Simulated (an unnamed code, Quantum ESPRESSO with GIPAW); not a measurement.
# Shieldings and field gradients in Li3BrO

Aim: the magnetic shielding tensor of every site in Li3BrO and the field gradients at its nuclei.

Main program and level: Quantum ESPRESSO with GIPAW 8.0dev (patched build); DFT, PBE, plane-wave PAW (pslibrary 1.0.0 recipes), scalar-relativistic, GIPAW; a patched development version of the program.

## Step 1: The structure

It takes space group Pm-3m (No. 221, cubic). The conventional cell has a = 4.056 Å, b = 4.056 Å, c = 4.056 Å, α = 90.00°, β = 90.00°, γ = 90.00°. Nearest to Br lie 12 Li at 2.87 Å. Nearest to O lie 6 Li at 2.03 Å. Li has 2 O at 2.03 Å and 4 Br at 2.87 Å and 8 Li at 2.87 Å nearest. Farther neighbours and most contacts between anions are not listed.

The cell is an entry of the Crystallography Open Database; it need not be the form that is stable at ambient conditions.

A relaxation of the atoms beforehand (unnamed code) moved none by more than 0.003 Å.

## Step 2: The SCF step

First the ground state. The response equations take the occupied wavefunctions as exact, so conv_thr is set much tighter than for an energy. No empty states are asked for: the response is solved without them. The mesh has a spacing of 0.39 Å⁻¹ at most. The PAW files were made with ld1.x from the pslibrary 1.0.0 recipes, with GIPAW reconstruction switched on.

scf.in

```
&control
  calculation = 'scf'
  prefix = 'x'
  outdir = './tmp/'
  pseudo_dir = './'
/
&system
  ibrav = 0
  nat = 5
  ntyp = 3
  ecutwfc = 55
  ecutrho = 330
  nbnd = 11
/
&electrons
  conv_thr = 1.0d-10
  mixing_beta = 0.7
  electron_maxstep = 100
/
ATOMIC_SPECIES
  Br 79.904 Br.pbe-n-kjpaw_psl.1.0.0-gipaw.UPF
  O 15.999 O.pbe-n-kjpaw_psl.1.0.0-gipaw.UPF
  Li 6.940 Li.pbe-sl-kjpaw_psl.1.0.0-gipaw.UPF
CELL_PARAMETERS angstrom
  4.05600000 0.00000000 0.00000000
  0.00000000 4.05600000 0.00000000
  0.00000000 0.00000000 4.05600000
ATOMIC_POSITIONS crystal
  Br 0.50000000 0.50000000 0.50000000
  O 0.00000000 0.00000000 0.00000000
  Li 0.00000000 0.00000000 0.50000000
  Li 0.00000000 0.50000000 0.00000000
  Li 0.50000000 0.00000000 0.00000000
K_POINTS automatic
  4 4 4 1 1 1
```

Started as:

```console
> mpirun -np 2 pw.x -nk 2 -in scf.in > scf.out
```

The program printed:

```text
using ibrav=0 with symmetry is DISCOURAGED, use correct ibrav instead

     bravais-lattice index     =            0
     lattice parameter (alat)  =       7.6647  a.u.
     unit-cell volume          =     450.2881 (a.u.)^3
     number of atoms/cell      =            5
     number of atomic types    =            3
     number of electrons       =        22.00
     number of Kohn-Sham states=           11
     kinetic-energy cutoff     =      55.0000  Ry
     charge density cutoff     =     330.0000  Ry
     scf convergence threshold =      1.0E-10
     mixing beta               =       0.7000
     number of iterations used =            8  plain     mixing
     Exchange-correlation= SLA-PW-PBX-PBC
                           (   1   4   3   4   0   0   0)
[...]
Br                7.00    79.90400     Br( 1.00)
     O                 6.00    15.99900     O ( 1.00)
     Li                3.00     6.94000     Li( 1.00)

     48 Sym. Ops., with inversion, found
[...]
number of k points=     4
[...]
Dense  grid:    45769 G-vectors     FFT dimensions: (  45,  45,  45)

     Smooth grid:    24837 G-vectors     FFT dimensions: (  40,  40,  40)

     Check: negative core charge=   -0.000002

     Initial potential from superposition of free atoms

     starting charge      21.9862, renormalised to      22.0000
     Starting wfcs are   23 randomized atomic wfcs

     Self-consistent Calculation

     iteration #  1     ecut=    55.00 Ry     beta= 0.70
     Davidson diagonalization with overlap
     ethr =  1.00E-02,  avg # of iterations =  1.0

     total energy              =    -291.08341305 Ry
     estimated scf accuracy    <       0.99302053 Ry

     iteration #  2     ecut=    55.00 Ry     beta= 0.70
     Davidson diagonalization with overlap
     ethr =  4.51E-03,  avg # of iterations =  6.5

     total energy              =    -291.10936919 Ry
     estimated scf accuracy    <       2.83502371 Ry

     iteration #  3     ecut=    55.00 Ry     beta= 0.70
     Davidson diagonalization with overlap
     ethr =  4.51E-03,  avg # of iterations =  5.0

     total energy              =    -291.63734743 Ry
     estimated scf accuracy    <       0.01391996 Ry

[...]
total energy              =    -291.64494865 Ry
[...]
iteration # 32     ecut=    55.00 Ry     beta= 0.70
     Davidson diagonalization with overlap
     ethr =  1.16E-12,  avg # of iterations =  1.0

     total energy              =    -291.64494865 Ry
     estimated scf accuracy    <          2.5E-10 Ry

     iteration # 33     ecut=    55.00 Ry     beta= 0.70
     Davidson diagonalization with overlap
     ethr =  1.12E-12,  avg # of iterations =  2.0

     End of self-consistent calculation
     [one-electron energies left out]

!    total energy              =    -291.64494865 Ry
     total all-electron energy =     -5409.067585 Ry
     estimated scf accuracy    <          5.7E-11 Ry

     The total energy is the sum of the following terms:
     one-electron contribution =     -39.45591945 Ry
     hartree contribution      =      25.34858640 Ry
     xc contribution           =     -27.26629231 Ry
     ewald contribution        =     -65.28012840 Ry
     one-center paw contrib.   =    -184.99119489 Ry

     convergence has been achieved in  33 iterations
[...]
JOB DONE.
```

It converged in 33 cycles to an estimated accuracy of 6e-11 Ry, on 4 irreducible k-points.

## Step 3: Magnetic response

A uniform field breaks periodicity, so gipaw.x applies it as a wave of small q and takes the limit. It solves for the first-order states, builds the induced current and gets the field at each nucleus by Biot–Savart; the PAW spheres add what the smooth waves miss near the nuclei. pawproj makes the reconstruction use the PAW data sets' own projectors.

nmr.in

```
&inputgipaw
  job = 'nmr'
  prefix = 'x'
  tmp_dir = './tmp/'
  restart_mode = 'from_scratch'
  verbosity = 'low'
  q_gipaw = 0.01
  spline_ps = .true.
  conv_threshold = 1.0d-14
  use_nmr_macroscopic_shape = .true.
  pawproj(1) = .true.
  pawproj(2) = .true.
  pawproj(3) = .true.
/
```

Started as:

```console
> mpirun -np 2 gipaw.x -nk 2 -in nmr.in > nmr.out
```

The program printed:

```text
[banner, memory and clock lines left out]
[a note of our patched build left out]

     Parallelizing q-star over 1 images

     IMPORTANT: XC functional enforced from input :
     Exchange-correlation= PBE
                           (   1   4   3   4   0   0   0)
     Any further DFT definition will be discarded
     Please, verify this is what you really want

     Check: negative core charge=   -0.000002
[...]
alpha_pv=     87.5281 eV

     spline_ps is .false., expect some extrapolation errors

     q-space interpolation up to    66.00 Rydberg

     GIPAW job: nmr
     NMR macroscopic correction: yes
             0.6667          0.0000          0.0000
             0.0000          0.6667          0.0000
             0.0000          0.0000          0.6667
[...]
Computing the magnetic susceptibility     isolve=0    ethr=  0.1000E-13
     Starting from scratch
     k-point #    1 of     2      pool #  1
[...]
End of magnetic susceptibility calculation

     f-sum rule (1st term):
           -18.6402          0.0000          0.0000
             0.0000        -18.6402          0.0000
             0.0000          0.0000        -18.6402

     f-sum rule (2nd term):
            -0.0776          0.0000          0.0000
             0.0000         -0.0776          0.0000
             0.0000          0.0000         -0.0776

     f-sum rule (should be   -18.7395):
           -18.7178          0.0000          0.0000
             0.0000        -18.7178          0.0000
             0.0000          0.0000        -18.7178

[... susceptibilities left out ...]
     Contributions to the NMR chemical shifts: -------------------------------

     Macroscopic shape contribution in ppm:                    7.47
             7.4697         -0.0000         -0.0000
            -0.0000          7.4697         -0.0000
            -0.0000         -0.0000          7.4697

     Core contribution in ppm:

     Atom  1  Br  pos: (  0.500000  0.500000  0.500000)  core sigma:        3103.41
     Atom  2  O   pos: (  0.000000  0.000000  0.000000)  core sigma:         271.07
     Atom  3  Li  pos: (  0.000000  0.000000  0.500000)  core sigma:           0.00
     Atom  4  Li  pos: (  0.000000  0.500000  0.000000)  core sigma:           0.00
     Atom  5  Li  pos: (  0.500000  0.000000  0.000000)  core sigma:           0.00

     Bare contribution in ppm:

     Atom  1  Br  pos: (  0.500000  0.500000  0.500000)  bare sigma:          64.24
[...]
Atom  2  O   pos: (  0.000000  0.000000  0.000000)  bare sigma:          32.90
[...]
Atom  3  Li  pos: (  0.000000  0.000000  0.500000)  bare sigma:          11.27
[...]
Atom  4  Li  pos: (  0.000000  0.500000  0.000000)  bare sigma:          11.27
[...]
Atom  5  Li  pos: (  0.500000  0.000000  0.000000)  bare sigma:          11.27
[...]
Diamagnetic contribution in ppm:

     Atom  1  Br  pos: (  0.500000  0.500000  0.500000)  dia sigma:          -1.71
[...]
Atom  2  O   pos: (  0.000000  0.000000  0.000000)  dia sigma:          17.15
[...]
Atom  3  Li  pos: (  0.000000  0.000000  0.500000)  dia sigma:          70.40
[...]
Atom  4  Li  pos: (  0.000000  0.500000  0.000000)  dia sigma:          70.40
[...]
Atom  5  Li  pos: (  0.500000  0.000000  0.000000)  dia sigma:          70.40
[...]
Paramagnetic contribution in ppm:

     Atom  1  Br  pos: (  0.500000  0.500000  0.500000)  para sigma:        -985.85
[...]
Atom  2  O   pos: (  0.000000  0.000000  0.000000)  para sigma:          24.10
[...]
Atom  3  Li  pos: (  0.000000  0.000000  0.500000)  para sigma:          -2.09
[...]
Atom  4  Li  pos: (  0.000000  0.500000  0.000000)  para sigma:          -2.09
[...]
Atom  5  Li  pos: (  0.500000  0.000000  0.000000)  para sigma:          -2.09
[...]
Paramagnetic US occ-occ contribution in ppm:

     Atom  1  Br  pos: (  0.500000  0.500000  0.500000)  para_oo sigma:          -1.15
[...]
Atom  2  O   pos: (  0.000000  0.000000  0.000000)  para_oo sigma:          -0.10
[...]
Atom  3  Li  pos: (  0.000000  0.000000  0.500000)  para_oo sigma:          -0.01
[...]
Atom  4  Li  pos: (  0.000000  0.500000  0.000000)  para_oo sigma:          -0.01
[...]
Atom  5  Li  pos: (  0.500000  0.000000  0.000000)  para_oo sigma:          -0.01
[...]
Paramagnetic US L_R Q_R contribution in ppm:

     Atom  1  Br  pos: (  0.500000  0.500000  0.500000)  para_lq sigma:         480.02
[...]
Atom  2  O   pos: (  0.000000  0.000000  0.000000)  para_lq sigma:        -217.19
[...]
Atom  3  Li  pos: (  0.000000  0.000000  0.500000)  para_lq sigma:          -0.21
[...]
Atom  4  Li  pos: (  0.000000  0.500000  0.000000)  para_lq sigma:          -0.21
[...]
Atom  5  Li  pos: (  0.500000  0.000000  0.000000)  para_lq sigma:          -0.21
[...]
Total NMR chemical shifts in ppm: ---------------------------------------
     (adopting the Simpson convention for anisotropy and asymmetry)-----------

     Atom  1  Br  pos: (  0.500000  0.500000  0.500000)  Total sigma:        2666.43
          2666.4282         -0.0000         -0.0000
             0.0000       2666.4282          0.0000
             0.0000          0.0000       2666.4282

     Br      1    anisotropy:     -0.00    eta:    0.0000
[...]
Atom  2  O   pos: (  0.000000  0.000000  0.000000)  Total sigma:         135.40
           135.4039          0.0000          0.0000
             0.0000        135.4039         -0.0000
             0.0000         -0.0000        135.4039

     O       2    anisotropy:      0.00    eta:    0.0000
[...]
Atom  3  Li  pos: (  0.000000  0.000000  0.500000)  Total sigma:          86.83
            82.4195         -0.0000          0.0000
            -0.0000         82.4195         -0.0000
             0.0000          0.0000         95.6648

     Li      3    anisotropy:     13.25    eta:    0.0000
[...]
Atom  4  Li  pos: (  0.000000  0.500000  0.000000)  Total sigma:          86.83
[... its tensor is left out ...]
     Atom  5  Li  pos: (  0.500000  0.000000  0.000000)  Total sigma:          86.83
[... its tensor is left out ...]
```

The f-sum rule is met to 0.022 of 18.7 (0.1 %). Converged shieldings require that this miss be small, but a small miss does not prove them.

From the symmetric part of each tensor, with principal values σ11 ≤ σ22 ≤ σ33: σ_iso is their mean, the span is σ33 − σ11 and the skew 3(σ_iso − σ22)/span. (gipaw.x prints an anisotropy in another convention.)

| site | atom no. | atoms in cell | σ_iso (ppm) | span (ppm) | skew |
| --- | --- | --- | --- | --- | --- |
| Br | 1 | 1 | 2659 | 0 | - |
| O | 2 | 1 | 127.9 | 0.0 | - |
| Li | 3 | 3 | 79.36 | 13.25 | 1.00 |

The printed totals hold a macroscopic shape term of 7.5 ppm, which is taken off the shieldings here and below (some reference lines add a sphere's term back, as they say). It is the term of a spherical sample, from the valence susceptibility, a rough estimate, since the susceptibility converges slowly and lacks part of the PAW terms. Differences within the crystal don't depend on it, but shieldings of different compounds can't be compared to better than a few ppm without it.

Br and O sit on cubic site symmetry, where the tensor must be isotropic. An axis of order three or more runs through Li, so two principal values coincide and the skew is ±1. In this run the largest span is that of Li (site symmetry 4/mmm), with principal values 74.95, 74.95 and 88.20 ppm.

## Step 4: Electric field gradients

7Li has a quadrupole moment, which couples to the field gradient and broadens the lines. The gradient is a property of the ground-state density and needs no response; it is taken from a second code that counts the whole PAW charge. C_Q = eQV_zz/h, with Q = -0.0401 barn for 7Li.

This step: DFT, PBE, plane-wave PAW, default files (PAW set soft_2), scalar-relativistic, field gradients (unnamed code), on the same atoms.

input.yaml

```yaml
crystal:
  lattice:
    - [4.056, 0.0, 0.0]
    - [0.0, 4.056, 0.0]
    - [0.0, 0.0, 4.056]
  atoms:
    - { symbol: Br, position: [0.5, 0.5, 0.5] }
    - { symbol: O, position: [0.0, 0.0, 0.0] }
    - { symbol: Li, position: [0.0, 0.0, 0.5] }
    - { symbol: Li, position: [0.0, 0.5, 0.0] }
    - { symbol: Li, position: [0.5, 0.0, 0.0] }
kpoints:
  mp_grid: { grid: [4, 4, 4] }
scf:
  occupations: { method: fixed }
hamiltonian:
  xc: pbe
output:
  forces: false
  stress: false
  efg: { quadrupole_moments_barn: { Br: 0.2579, O: -0.02558, Li: -0.0401 } }
  write_density: true
  write_potential: true
  elf: true
  volumetric_format: npy
```

Started as:

```console
> dft run input.yaml --threads 2 --pin off --max-ram 4096MiB --backend cpu --events-out ev --progress --plain --runs-dir out
```

The program printed:

```text
[... set-up, SCF cycles and energies left out ...]
--- PAW observables at the nuclei: V_zz in 10²¹ V/m², potentials from the cell's mean, atoms counted from 1 ---
  atom   1  Br V_zz =    -0.000000   η = 0.0000   by run symmetry: forbidden   C_q = -0.0000 MHz
  atom   2  O  V_zz =    +0.000000   η = 0.0000   by run symmetry: forbidden   C_q = -0.0000 MHz
  atom   3  Li V_zz =    -0.559486   η = 0.0000   by run symmetry: allowed   C_q = +0.5425 MHz
  atom   4  Li V_zz =    -0.559486   η = 0.0000   by run symmetry: allowed   C_q = +0.5425 MHz
  atom   5  Li V_zz =    -0.559486   η = 0.0000   by run symmetry: allowed   C_q = +0.5425 MHz
--- Band table (eV; the first three rows and the last of 10) ---
  k-point 0: bands = ["-40.7079", "-40.6658", "-40.6658", "-11.8182", "-11.0142", "0.4378", "0.4378", "0.4378", "2.8389", "2.8389", "2.8389", "7.3107", "9.3620", "9.3620", "14.2369", "14.2369"]
  k-point 1: bands = ["-40.7024", "-40.6710", "-40.6657", "-11.7219", "-11.1054", "0.0924", "0.7048", "0.7048", "2.4389", "2.5876", "2.5876", "8.2095", "9.1570", "10.8462", "12.1092", "12.1092"]
  k-point 2: bands = ["-40.6936", "-40.6794", "-40.6656", "-11.5836", "-11.2376", "-0.2630", "1.1058", "1.1058", "2.1929", "2.1929", "2.2315", "8.9726", "9.0385", "11.3035", "11.3035", "12.0296"]
  k-point 9: bands = ["-40.6790", "-40.6790", "-40.6790", "-11.6679", "-10.9766", "-0.2558", "-0.2558", "-0.2558", "2.4401", "2.4401", "2.4401", "11.0169", "11.0169", "11.0169", "12.0877", "12.0877"]

[the lines on potentials at the nuclei are left out]
```

Elapsed: 2.4 s, on 2 threads; peak memory 0.31 GiB.

The same from gipaw.x, job efg, which warns that it leaves out the neighbours' augmentation charge. V_zz in 10²¹ V/m²:

| site | unnamed code | gipaw.x | η_Q, first | η_Q, second |
| --- | --- | --- | --- | --- |
| Li | -0.559 | 0.046 | 0.00 | 0.00 |

Among gradients over 0.05 the ratio is farthest from one on Li, even in sign; the first column is used below.

Among nuclei of half-integer spin the second-order effect is largest for 7Li on Li (spin 3/2, C_Q 0.54 MHz): at 9.4 T it moves the centre of gravity of the MAS line by -0.30 ppm from δ_iso, and by a quarter of that at twice the field, by δ_Q = −(3/40)(C_Q/ν0)²(1 + η²/3)[I(I+1) − 3/4]/[I²(2I−1)²] × 10⁶ ppm with ν0 = 155.6 MHz.

## Step 5: Sites, surroundings and shifts

A shielding is counted from the bare nucleus and a shift from a reference compound, with the opposite sign. Here the reference is a mean over several measured solids, with the slope held at one.

Reference lines, from the same functional and files: 7Li: δ = (88.06 − σ), zero at aqueous Li+, fitted to 5 measured values, from Li2O, Li2S, LiBr, LiCl and LiF, with a scatter of 1.1 ppm r.m.s., with σ taken with the shape term of a sphere (7.5 ppm here). Kinds of site that fitted badly were split off after the misses were seen, so the scatter is that of the points kept.

Covalently bonded atoms count as neighbours within 1.18 times the sum of their radii. Otherwise a cation's neighbours lie within 1.2 times its shortest bond (1.3 for large cations, each anion's radius taken off where they differ), and an anion's are the cations that count it.

| site | atom no. | atoms in cell | surroundings | bonds (Å) | δ_iso (ppm) | C_Q (MHz) | η_Q |
| --- | --- | --- | --- | --- | --- | --- | --- |
| Br | 1 | 1 | bound to Li12 | 2.868 | - | 0.00 | 0.00 |
| O | 2 | 1 | bound to Li6 | 2.028 | - | 0.00 | 0.00 |
| Li | 3 | 3 | LiO2Br4 | 2.03 to 2.87 | 1.23 | 0.542 | 0.00 |

Simulated spectrum, 7Li fast MAS, 20 T (331.0 MHz), central transition to second order, lines broadened by 0.5 ppm; rigid lattice, with dipolar and J couplings and satellite transitions left out: a single narrow line at 1.15 ppm.

## Step 6: Other settings and structures

Each row names what was changed: another cutoff tests the basis; another file of one element tests how much hangs on the way the file is built; another functional shows how far the paramagnetic term hangs on the exchange-correlation form.

Changes of σ_iso (ppm) against the run above (PBE, cutoffs 55 and 330 Ry, mesh 4×4×4). A run is marked as doubtful where the f-sum miss passes 0.015 electrons, or that much for each three atoms in larger cells (with Tl, Pb, Hg, Bi or Sn a third of that, or a mesh spacing over 0.26 Å⁻¹), or where the susceptibility is unphysically large.

| run | f-sum miss | Br | O | Li |
| --- | --- | --- | --- | --- |
| cutoffs 35 and 330 Ry (marked) | 0.046 | +5.2 | +3.4 | +0.02 |
| file Br.pbe-dn-kjpaw, cutoffs 65 and 390 Ry | 0.022 | -16.6 | -0.2 | -0.34 |
| BLYP | 0.019 | +19.7 | +10.7 | +0.10 |

The largest move is +19.7 ppm, on Br, from BLYP.

## Step 7: A bad input

For contrast, the same job on a spoilt input.

scf.in: that of step 2 with these lines changed.

```diff
@@ -9,3 +9,3 @@
   nat = 5
-  ntyp = 3
+  ntype = 3
   ecutwfc = 55
```

Started as:

```console
> mpirun -np 2 pw.x -nk 2 -in scf.in > scf.out
```

The program printed:

```text
Error in routine  read_namelists:
      bad line in namelist &system: "  ntype = 3" (error could be in the previous line)

     stopping ...
```

The program stopped with an error: Error in routine read_namelists: bad line in namelist &system: " ntype = 3" (error could be in the previous line). The fault: a misspelt key. 

## Step 8: Outcome

```yaml
7li_shift: 1.23 ppm
7li_size_of_c_q: 0.542 MHz
17o_shielding_without_shape_term: 127.9 ppm
81br_shielding_without_shape_term: 2659 ppm
```

What this shows: 7Li has one site (LiO2Br4), with isotropic shift 1.23 ppm and C_Q 0.54 MHz. A finer mesh and a higher cutoff were not carried through on these files. The largest change with the functional is 19.7 ppm in absolute shielding; part of that drops out once each functional has its own reference line. This build of gipaw.x prints that it is not audited and that its numbers are no references by themselves. It also reports spline_ps as false although the input sets it; why was not traced.

[Banner, clock, file and message-heading lines were taken out of the pw.x and gipaw.x logs.]

[Logs are printed without paths, hosts, clocks, repeated set-up lines and the standing remarks that a program may print on its own settings, such as how far it seeks lower states.]

[Hosts, paths, dates, database ids (printed as entryN), source tags and the programs' standing remarks are cut or masked in the printed files.]

[Where no reference line passes its bar on scatter, no shift is given, so a measured shift of this compound may stand uncompared.]
